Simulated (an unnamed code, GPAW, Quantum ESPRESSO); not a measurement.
# The valence band of ZnS as photoemission sees it, part 7 of 7

Wanted: projected DOS of ZnS, weighted into photoemission and X-ray emission spectra, at several levels of theory.

unnamed code, Quantum ESPRESSO 7.5 and GPAW 26.7.0; DFT, PBEsol, plane-wave PAW, default files, scalar-relativistic (the session's first sound run).

So far. Step 5 (The same cell in Quantum ESPRESSO): At this level the gap is 1.99 eV on the k-mesh of the self-consistent run, which can miss the band edges. Step 8 (Quantum ESPRESSO: bands): On this path the gap is direct, 1.99 eV, with the valence top at Γ and the conduction bottom at Γ.

## Step 9: The same cell in GPAW

This step: DFT, PBEsol, PAW datasets of GPAW, plane waves, scalar-relativistic (GPAW 26.7.0).

GPAW, with its own PAW datasets and plane waves, is a further check on the main run's cell.

File run.py:

```python
import json
import numpy as np
from ase import Atoms
from ase.parallel import paropen
from gpaw import GPAW, PW, FermiDirac, Mixer, MixerDif, setup_paths

setup_paths.insert(0, '.')
atoms = Atoms(['Zn', 'Zn', 'Zn', 'Zn', 'S', 'S', 'S', 'S'],
              cell=[[3.8227, 0.0, 0.0], [-1.91135, 3.310555, 0.0], [0.0, 0.0, 12.52]],
              scaled_positions=[[0.666667, 0.333333, 0.75], [0.333333, 0.666667, 0.25], [0.0, 0.0, 0.5], [0.0, 0.0, 0.0], [0.666667, 0.333333, 0.9375], [0.333333, 0.666667, 0.4375], [0.0, 0.0, 0.6875], [0.0, 0.0, 0.1875]],
              pbc=(True, True, True))
params = dict(mode=PW(420),
              xc='PBEsol',
              kpts={'size': (6, 6, 2), 'gamma': True},
              occupations=FermiDirac(0.02),
              nbands=-20,
              maxiter=200,
              txt='gs.txt')
atoms.calc = calc = GPAW(**params)
atoms.get_potential_energy()
ef = calc.get_fermi_level()
nk, ns = len(calc.get_ibz_k_points()), calc.get_number_of_spins()
out = dict(free=atoms.get_potential_energy(force_consistent=True), ef=ef, nel=calc.get_number_of_electrons(), cell=atoms.cell[:], frac=atoms.get_scaled_positions(wrap=False),
           eig=[[calc.get_eigenvalues(k, s) for k in range(nk)] for s in range(ns)], forces=atoms.get_forces(apply_constraint=False))
dense = calc.fixed_density(kpts={'size': (12, 12, 4), 'gamma': True}, txt='dos.txt')
out['eig_dense'] = [[dense.get_eigenvalues(k, s) for k in range(len(dense.get_ibz_k_points()))] for s in range(ns)]
dos = dense.dos(shift_fermi_level=False)
e = ef + np.arange(-36, 12, 0.05)
out['e'], out['dos'] = e - ef, dos.raw_dos(e, width=0.1)
kpts = [[0.0, 0.0, 0.0], [0.05, 0.0, 0.0], [0.1, 0.0, 0.0], [0.15, 0.0, 0.0], ..., [0.333333, 0.333333, 0.0]]  # list cut here
bands = calc.fixed_density(kpts=kpts, symmetry='off', txt='bands.txt', convergence={'bands': -5})
out['band_e'] = [[bands.get_eigenvalues(k, s) for k in range(len(kpts))] for s in range(ns)]
with paropen('out.json', 'w') as f:
    json.dump(out, f, default=lambda a: a.tolist())
```

Launch:

```sh
$ gpaw-setup -f PBEsol Zn > setup.log
$ gpaw-setup -f PBEsol S > setup.log
$ OMP_NUM_THREADS=1 mpirun -n 4 gpaw python run.py > run.log
```

Numbers of over 12 decimals in the logs are rounded to 6 here.

What it wrote:

```text
__  _  _
 | _ |_)|_||  |
 |__||  | ||/\| - 26.7.0

units:  Angstrom and eV
cores:  4
OpenMP: True

Versions:

Paths:

Git-hashes:

OMP_NUM_THREADS: 1

Environment variables:
  GPAW_CPUPY:          False
  GPAW_DEBUG:          False
  GPAW_MPI_BACKEND:    cgpaw
  GPAW_MPI_OPTIONS:    None
  GPAW_NO_C_EXTENSION: False
  GPAW_NO_GPU_MPI:     False
  GPAW_TRACE:          False
  GPAW_USE_GPUS:       False

Input parameters:
  mode=PW(ecut=420.0),
  kpts=MonkhorstPack(size=(6, 6, 2), gamma=True),
  maxiter=200,
  nbands=-20,
  occupations=Occupations(name='fermi-dirac', width=0.02, fixmagmom=False),
  xc=XC(name='PBEsol')

Diagonalizing LCAO Hamiltonian
Converting LCAO to pw mode

             S

             Zn

       S

         S
       Zn

         Zn

       S

       Zn

Atoms  # Å, Bohr magnetons
|   | symbol |         x |        y |         z |    initial magnetic moments |
|---|--------|-----------|----------|-----------|-----------------------------|
| 0 |     Zn |  1.911352 | 1.103517 |  9.390000 | ( 0.0000,  0.0000,  0.0000) |
| 1 |     Zn | -0.000002 | 2.207038 |  3.130000 | ( 0.0000,  0.0000,  0.0000) |
| 2 |     Zn |  0.000000 | 0.000000 |  6.260000 | ( 0.0000,  0.0000,  0.0000) |
| 3 |     Zn |  0.000000 | 0.000000 |  0.000000 | ( 0.0000,  0.0000,  0.0000) |
| 4 |      S |  1.911352 | 1.103517 | 11.737500 | ( 0.0000,  0.0000,  0.0000) |
| 5 |      S | -0.000002 | 2.207038 |  5.477500 | ( 0.0000,  0.0000,  0.0000) |
| 6 |      S |  0.000000 | 0.000000 |  8.607500 | ( 0.0000,  0.0000,  0.0000) |
| 7 |      S |  0.000000 | 0.000000 |  2.347500 | ( 0.0000,  0.0000,  0.0000) |

Unit cell  # Å
| periodic |         x |        y |         z |   lengths |     angles |
|----------|-----------|----------|-----------|-----------|------------|
|      yes |  3.822700 | 0.000000 |  0.000000 |  3.822700 |  90.000000 |
|      yes | -1.911350 | 3.310555 |  0.000000 |  3.822700 |  90.000000 |
|      yes |  0.000000 | 0.000000 | 12.520000 | 12.520000 | 120.000002 |

Number of symmetries: 1
Symmetry operations  # r_c * U_cc + t_c -> r_c
|   | kind |            matrix            |
|---|------|------------------------------|
| 0 |  E   |  1, 0, 0,  0, 1, 0,  0, 0, 1 |

BZ-sampling:
  Number of BZ points: 72
  Number of IBZ points: 40

  Monkhorst-Pack size: [6, 6, 2]
  Monkhorst-Pack shift: [0.083333, 0.083333, 0.25]

K-points  # in reciprocal-cell coordinates
|     |                                coordinates |     weight |
|-----|--------------------------------------------|------------|
|   0 | (  0.00000000,   0.00000000,   0.00000000) | 0.01388889 |
|   1 | (  0.00000000,   0.00000000,   0.50000000) | 0.01388889 |
|   2 | (  0.00000000,   0.16666667,   0.00000000) | 0.02777778 |
|   3 | (  0.00000000,   0.16666667,   0.50000000) | 0.02777778 |
|   4 | (  0.00000000,   0.33333333,   0.00000000) | 0.02777778 |
|   5 | (  0.00000000,   0.33333333,   0.50000000) | 0.02777778 |
|   6 | (  0.00000000,   0.50000000,   0.00000000) | 0.01388889 |
|   7 | (  0.00000000,   0.50000000,   0.50000000) | 0.01388889 |
|   8 | (  0.16666667,  -0.33333333,   0.00000000) | 0.02777778 |
|   9 | (  0.16666667,  -0.33333333,   0.50000000) | 0.02777778 |
| ... |                                            |            |
|  39 | (  0.50000000,   0.50000000,   0.50000000) | 0.01388889 |

Plane wave coefficients: 3129
Cutoff: 420.0 eV

Spin-components: 1 (collinear spins)
Bands:           56
Projectors:      44
Spin-degeneracy: 2
Datatype:        complex128

  Storage: CPU
  Wave functions: 110_279_680 bytes (27_569_920 per core)
  Projectors: 55_139_840 bytes (13_784_960 per core)

Parallelization:
  kpt:    4
  domain: 1
  band:   1

Density:
  Valence electrons: 72.0
  Components: 1
  Grid points: [20 20 60]
  Charge: 0.0  # |e|

Potential:
  Grid points: [20 20 60]

species:
  Zn:
    name:    Zinc
    Z:       30.0
    valence: 12
    core:    18
    charge:  0.0  # [|e|]
    compensation charges:
      type: gauss
      rc: 0.37  # [Å]
      lmax: 2
    cutoffs:
      filter: 2.14  # [Å]
      core: 2.28  # [Å]
    projectors
    | kind |    occ | energy [eV] | rcut [Å] |
    |------|--------|-------------|----------|
    |   4s |  2.000 |      -5.996 |    1.286 |
    |   4p |  0.000 |      -1.076 |    1.270 |
    |   3d | 10.000 |     -10.170 |    1.180 |
    |    s |        |      21.215 |    1.286 |
    |    p |        |      26.135 |    1.270 |
    |    d |        |      17.041 |    1.180 |

    Using partial waves for Zn as LCAO basis

  S:
    name:    Sulfur
    Z:       16.0
    valence: 6
    core:    10
    charge:  0.0  # [|e|]
    compensation charges:
      type: gauss
      rc: 0.24  # [Å]
      lmax: 2
    cutoffs:
      filter: 1.77  # [Å]
      core: 1.66  # [Å]
    projectors
    | kind |    occ | energy [eV] | rcut [Å] |
    |------|--------|-------------|----------|
    |   3s |  2.000 |     -17.192 |    0.974 |
    |   3p |  4.000 |      -6.978 |    0.979 |
    |    s |        |      10.020 |    0.974 |
    |    p |        |      20.234 |    0.979 |
    |    d |        |       0.000 |    0.900 |

    Using partial waves for S as LCAO basis

Reference energy: -238651.779759  # eV

eigensolver:
  PPCG
  Converge bands: occupied
  niter=2

density mixing:
  MSR1-Mixer
  Pratt-step length: 0.05
  Maximum mixing coefficient: 0.75
  Old densities: 10
  SVD Regularization: 0.005
  Good broyden scale: 1.0
  Trust region scale: 1.0
  Backstep threshold: 4.0
  History deletion threshold: 6.0
  Fourier metric: weight=20.0, sigma=0.015

occupation numbers:
  Fermi-Dirac:
    width: 0.0200  # eV

poisson solver:
  ecut: 3360.0  # eV

xc functional:
  name: PBEsol with 2 nearest neighbor stencil

convergence criteria:
- Maximum [total energy] change in last 3 cyles: 0.0005 eV / valence electron
- Maximum integral of absolute [dens]ity change: 0.0001 electrons / valence electron
- Maximum integral of absolute [eigenst]ate change: 4e-08 eV^2 / valence electron
maximum number of iterations: 200

SCF iterations
|iter     |      energy | eigst |  dens |
|---------|-------------|-------|-------|
|iter:   1|  -31.565532 | +0.71 |       |
|iter:   2|  -31.523375 | -0.10 | -1.21 |
|iter:   3|  -30.505256 | -0.76 | -1.25 |
|iter:   4|  -30.459122 | -1.86 | -1.73 |
|iter:   5|  -30.452026 | -2.53 | -2.10 |
|iter:   6|  -30.453608c| -3.11 | -2.42 |
|iter:   7|  -30.453389c| -3.88 | -3.09 |
|iter:   8|  -30.453453c| -4.69 | -3.43 |
|iter:   9|  -30.453448c| -5.20 | -3.72 |
|iter:  10|  -30.453449c| -6.33 | -4.37c|
|iter:  11|  -30.453449c| -7.14 | -5.10c|
|iter:  12|  -30.453449c| -7.86c| -5.37c|

Converged in 12 steps
Energy contributions relative to reference atoms: (reference = -238651.779759)

Energy contributions:
  Kinetic:          33.332016
  Coulomb:         -28.112561
  Zero:              0.016982
  External:          0.000000
  Xc:              -35.689886
  Entropy:          -0.000000
  Spinorbit:         0.000000
  ----------------------------
  Free energy:     -30.453449
  Extrapolated:    -30.453449

dipole moment: (-19.480103, -33.740517, -16.555653)  # |e|*Ang

Fermi level: 4.365
Eigenvalues  # (at kpt = [0.000, 0.000, 0.000])
| band index |      eig [eV] | occ [0-2] |
|------------|---------------|-----------|
|          0 |        -9.516 |     2.000 |
|        ... |               |           |
|         28 |         2.739 |     2.000 |
|         29 |         3.141 |     2.000 |
|         30 |         3.141 |     2.000 |
|         31 |         3.160 |     2.000 |
|         32 |         3.160 |     2.000 |
|         33 |         3.577 |     2.000 |
|         34 |         3.617 |     2.000 |
|         35 |         3.617 |     2.000 |
|         36 |         5.604 |     0.000 |
|         37 |         6.686 |     0.000 |
|         38 |         6.881 |     0.000 |
|         39 |         7.120 |     0.000 |
|         40 |         9.846 |     0.000 |
|         41 |         9.846 |     0.000 |
|         42 |         9.961 |     0.000 |
|         43 |        10.151 |     0.000 |
|        ... |               |           |
|         55 |        14.890 |     0.000 |

Gap: 1.987 eV
Transition (v -> c):
  (s=0, k=0, n=35, [0.00, 0.00, 0.00]) -> (s=0, k=0, n=36, [0.00, 0.00, 0.00])
No difference between direct/indirect transitions

Forces  # eV/Ang
|        x |        y |        z |
|----------|----------|----------|
|  0.00000 |  0.00000 |  0.00701 |  # Zn   0
|  0.00000 | -0.00000 |  0.00685 |  # Zn   1
| -0.00001 |  0.00001 |  0.02098 |  # Zn   2
|  0.00001 | -0.00000 |  0.02094 |  # Zn   3
|  0.00001 |  0.00001 |  0.01337 |  # S    4
|  0.00002 | -0.00003 |  0.01384 |  # S    5
| -0.00001 |  0.00001 | -0.04076 |  # S    6
|  0.00000 |  0.00001 | -0.04129 |  # S    7

  Init:     3.313  # ╸
  Forces:   0.404  #

Max RSS: 684.820  # MiB
```

This step gave:

- free energy: -30.45 eV
- Fermi energy: 4.365 eV
- gap on the path: 1.987 eV
- least direct gap on the path: 1.987 eV
- valence top on path: 0 eV
- gap from the DOS mesh: 1.987 eV

The electronic bands at the labelled points (eV, zero at the valence-band maximum; v1 is the highest filled band, c1 the lowest empty one):

| point | v4 | v3 | v2 | v1 | c1 | c2 | c3 | c4 |
| --- | --- | --- | --- | --- | --- | --- | --- | --- |
| Γ | -0.46 | -0.04 | 0.00 | 0.00 | 1.99 | 3.07 | 3.26 | 3.50 |
| halfway | -1.09 | -1.08 | -0.56 | -0.45 | 3.55 | 4.02 | 4.21 | 4.70 |
| M | -1.60 | -1.58 | -1.12 | -0.88 | 3.17 | 3.21 | 3.64 | 4.21 |
| halfway | -1.85 | -1.66 | -1.41 | -1.31 | 3.78 | 3.96 | 4.76 | 5.25 |
| K | -2.32 | -1.77 | -1.77 | -1.33 | 4.39 | 4.79 | 4.79 | 5.11 |
| halfway | -1.59 | -1.35 | -0.97 | -0.64 | 4.21 | 4.52 | 4.66 | 5.02 |
| Γ | -0.46 | -0.04 | 0.00 | 0.00 | 1.99 | 3.07 | 3.26 | 3.50 |
| halfway | -0.30 | -0.30 | -0.04 | -0.04 | 2.31 | 3.10 | 3.19 | 3.39 |
| A | -0.14 | -0.14 | -0.14 | -0.14 | 2.86 | 2.86 | 3.19 | 3.19 |
| halfway | -0.86 | -0.86 | -0.65 | -0.65 | 3.72 | 3.72 | 4.30 | 4.30 |
| L | -1.52 | -1.52 | -1.11 | -1.11 | 3.56 | 3.56 | 3.89 | 3.89 |
| halfway | -1.99 | -1.99 | -1.32 | -1.32 | 4.31 | 4.31 | 4.53 | 4.53 |
| H | -1.82 | -1.82 | -1.62 | -1.62 | 4.24 | 4.24 | 5.10 | 5.10 |
| halfway | -1.26 | -1.26 | -0.77 | -0.77 | 4.12 | 4.12 | 5.08 | 5.08 |
| A | -0.14 | -0.14 | -0.14 | -0.14 | 2.86 | 2.86 | 3.19 | 3.19 |
| jump to L | -1.52 | -1.52 | -1.11 | -1.11 | 3.56 | 3.56 | 3.89 | 3.89 |
| halfway | -1.63 | -1.35 | -1.25 | -0.94 | 3.35 | 3.37 | 3.70 | 4.09 |
| M | -1.60 | -1.58 | -1.12 | -0.88 | 3.17 | 3.21 | 3.64 | 4.21 |
| jump to H | -1.82 | -1.82 | -1.62 | -1.62 | 4.24 | 4.24 | 5.10 | 5.10 |
| halfway | -2.17 | -1.69 | -1.69 | -1.48 | 4.42 | 4.42 | 4.60 | 5.61 |
| K | -2.32 | -1.77 | -1.77 | -1.33 | 4.39 | 4.79 | 4.79 | 5.11 |

The DOS has structure finer than the step of the table below, so its rows give means over 1 eV, whole bins alone (the curve runs from -14.3 to 7.5 eV). Peaks (eV: height): -12.0: 14.1, -6.2: 66.8, -5.8: 61.3, -1.4: 9.01.

Table of DOS by E, zero at the valence-band maximum; means over each step:

| E (eV) | DOS (states/eV/cell) |
| --- | --- |
| -13 | 1.36 |
| -12 | 6.64 |
| -11 | 0 |
| -10 | 0 |
| -9 | 0 |
| -8 | 0 |
| -7 | 0.0804 |
| -6 | 39.3 |
| -5 | 3.58 |
| -4 | 3.36 |
| -3 | 3.87 |
| -2 | 6.47 |
| -1 | 6.46 |
| 0 | 0.887 |
| 1 | 0 |
| 2 | 0.0274 |
| 3 | 0.688 |
| 4 | 5.02 |
| 5 | 4.88 |
| 6 | 4.80 |
| 7 | 5.86 |

## Step 10: One cell, several programs

Each program ran the same cell and functional with its own potentials and basis. Levels are from each run's zero of energy.

| quantity | unnamed code | QE | GPAW |
| --- | --- | --- | --- |
| gap on the path (eV) | 1.99 | 1.99 | 1.99 |

## Step 11: Summary of results

```
least gap on the mesh and the path                           : 1.99 eV
strongest listed peak within 13 eV of the zero, at 1486.7 eV : 6.0 eV binding, mostly Zn 3d
strongest listed peak within 13 eV of the zero, at 21.2 eV   : 6.1 eV binding, mostly Zn 3d
Zn 3d centre of the filled part                              : -5.86 eV (10.0 states an atom)
PBEsol (31 s on 4 threads)                                   : gap 1.99 eV, highest Al Kα peak within 13 eV at 6.0 eV (Zn 3d)
LDA (25 s on 4 threads)                                      : gap 1.87 eV, highest Al Kα peak within 13 eV at 6.2 eV (Zn 3d)
coarse-dos (3.4 s on 4 threads)                              : gap 1.99 eV on a coarse mesh, an upper bound, highest Al Kα peak within 13 eV at 6.0 eV (Zn 3d)
qe                                                           : gap 1.99 eV, highest Al Kα peak within 13 eV at 6.0 eV (Zn 3d)
```

**Reading.** ZnS is an insulator or semiconductor at the base level (gap 1.99 eV), and its valence spectrum changes with photon energy as the shells' cross sections do. At 21.2 eV the valence spectrum has its highest listed peaks within 10.6 eV at 1.3 eV (S 3p), 4.5 eV (S 3p) and 6.1 eV (Zn 3d). At 1486.7 eV the valence spectrum has its highest listed peak within 13 eV at 6.0 eV (Zn 3d). The shell named is the one with most of the intensity, cross sections included, not always the one with most states there. In the main run, from 1486.7 eV towards hard X-rays the S 3s share grows by 36 points, as its cross section falls more slowly with photon energy than those of the shells it gains on. With LDA, the gap on the path moves from 1.99 to 1.87 eV. With coarser mesh for the DOS, the gap stays within 0.02 eV. The plane-wave programs agree on the gap on the path to 0.01 eV. At 21.2 eV the area is led by S 3p (75 %), at 5950 eV by S 3s (53 %), a shell that the model's window at 21.2 eV leaves out. These are Kohn–Sham levels; self-energy shifts and satellites are missing. Semilocal functionals underbind filled localised shells, so the Zn 3d peak should lie deeper in a measurement, and spin–orbit coupling splits d and f lines of heavy atoms. Each run has its own recipe for the spectra (widths, photon energies, in some runs the light), so peak heights and places can differ between runs for that reason too. Semilocal Kohn–Sham gaps are too small as a rule. Runs of this task that aren't shown: a run on the same cell and settings as one shown (unnamed code).

[Logs are printed without paths, hosts, clocks, repeated set-up lines and the standing remarks that a program may print on its own settings, such as how far it seeks lower states.]

[Hosts, paths, dates, database ids (printed as entryN), source tags and the programs' standing remarks are cut or masked in the printed files.]

[Maps of the electrostatic potential energy from the unnamed code leave out the sawtooth potential of an applied field or a dipole correction, so their vacuum need not be flat; work functions include it.]

[Peak lists hold at most the 14 tallest peaks of each spectrum; further lines can be left out.]
